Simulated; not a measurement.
# Magnetic state of MgCr2O4 from several starts

A self-consistent run ends on one state, which hangs on the start. Several orders of MgCr2O4 are therefore started and their energies compared.

Calculated with an electronic-structure code; PBE with U = 3.5 eV on Cr d; plane-wave spin-polarised DFT, collinear, default PAW files, self-consistent single point.

## Step 1: Set-up

The structure is cubic, space group Fd-3m (No. 227). The conventional cell has a = 8.329 Å, b = 8.329 Å, c = 8.329 Å, α = 90.00°, β = 90.00°, γ = 90.00°. Mg has 4 O at 1.97 Å nearest. Cr has 6 O at 1.99 Å nearest. O has 1 Mg at 1.97 Å and 3 Cr at 1.99 Å nearest. Farther neighbours and most contacts between anions are not listed.

## Step 2: Order 1, typed as ferro ++++

The density is converged from the given moments; the state reached depends on that start.

All moments start parallel, the simplest order.

Input file input.yaml:

```yaml
crystal:
  lattice:
    - [0.0, 4.1644, 4.1644]
    - [4.1644, 0.0, 4.1644]
    - [4.1644, 4.1644, 0.0]
  atoms:
    - { symbol: Mg, position: [0.0, 0.0, 0.0] }
    - { symbol: Mg, position: [0.25, 0.25, 0.25] }
    - { symbol: Cr, position: [0.625, 0.625, 0.625], spin: 3.0 }
    - { symbol: Cr, position: [0.125, 0.625, 0.625], spin: 3.0 }
    - { symbol: Cr, position: [0.625, 0.625, 0.125], spin: 3.0 }
    - { symbol: Cr, position: [0.625, 0.125, 0.625], spin: 3.0 }
    - { symbol: O, position: [0.863715, 0.863715, 0.863715] }
    - { symbol: O, position: [0.841145, 0.386285, 0.386285] }
    - { symbol: O, position: [0.863715, 0.863715, 0.408855] }
    - { symbol: O, position: [0.386285, 0.841145, 0.386285] }
    - { symbol: O, position: [0.408855, 0.863715, 0.863715] }
    - { symbol: O, position: [0.386285, 0.386285, 0.386285] }
    - { symbol: O, position: [0.863715, 0.408855, 0.863715] }
    - { symbol: O, position: [0.386285, 0.386285, 0.841145] }
magnetization:
  spin_polarized: true
kpoints:
  mp_grid: { grid: [6, 6, 6] }
hamiltonian:
  xc: pbe
  hubbard: { sites: [{ species: Cr, l: d, u_eff: 3.5 }] }
scf:
  occupations: { method: fermi_dirac, width: 0.1 }
checkpoint:
  write: ground.run
  compress: false
  write_wavefunctions: false
  write_every: 100000
output:
  write_density: true
  write_potential: true
  elf: true
  volumetric_format: npy
```

Started as:

```bash
$ dft run input.yaml --threads 4 --pin off --max-ram 15360MiB --backend cpu --events-out ev --progress --plain --runs-dir out
```

Planned after this: start 2: antiferro ++−−; run 3 (ferri +++−); start 4: ferro ++++; ranking; do the couplings give these energies?. Settings of the main run: cutoff 420 eV, 6×6×6 k-mesh, Fermi-Dirac occupations, smearing width 0.1 eV, start orbitals atoms.

In doubt: warnings of the run leave room for a lower electronic state (in some of the runs), so energies may not be the lowest and differences between runs may mislead.

Q: Predict the largest site moment in that state and next state.

Opposed moments of equal size cancel, so the cell has no net moment. Symmetry leaves 3 kinds of site among the 14 atoms, and equivalent atoms carry values of equal size. Of the runs that finished, the antiferromagnetic state from the start «antiferro ++−−» lies lowest, with moments up to 2.44 μB, 4.1 meV a magnetic atom below the next, a ferrimagnetic state.

- lowest state found: antiferromagnetic (started as antiferro ++−−)
- largest site moment in that state: 2.44 μB
- net moment a cell in that state: 0 μB
- next state: ferrimagnetic, 4.10 meV a magnetic atom higher

The moments on Cr change by no more than 3 % between the orders, so they keep their size. A coupling run on the lowest state with moments reads a negative rotation (-1.3 meV a cell at q = (0.33, 0.00, 0.33) of its cell, a point of a coarse mesh), so another order, collinear or not, may lie lower; for orders in the ranking the self-consistent energies outweigh this reading. The couplings rank the orders as the self-consistent runs do; the largest miss is 2.93 meV, on an order at 4.10 meV.

Measured cost of this study's runs, whether or not they are used above (PBE+U, spin-polarised, MgCr2O4, 14 atoms, k-mesh 6×6×6, cutoff 420 eV), all on 4 threads of Arm Neoverse V2, shared host:

| run | runs | wall time |
| --- | --- | --- |
| SCF | 4 | 13 to 65 s each |
| SCF, exchange couplings and bands, from a saved state | 1 | 28 min |

Each time is that of one step. Some steps read the files of earlier runs, which need not all be listed here.

[Logs and program files are shortened in this print: banners, set-up blocks, solver, clock and traceback lines can be left out without a mark of their own.]

[Logs are printed without paths, hosts, clocks, repeated set-up lines and the standing remarks that a program may print on its own settings, such as how far it seeks lower states.]

[Hosts, paths, dates, database ids (printed as entryN), source tags and the programs' standing remarks are cut or masked in the printed files.]

[Where a cell is said to come from a database of computed structures, the database is the Materials Project.]
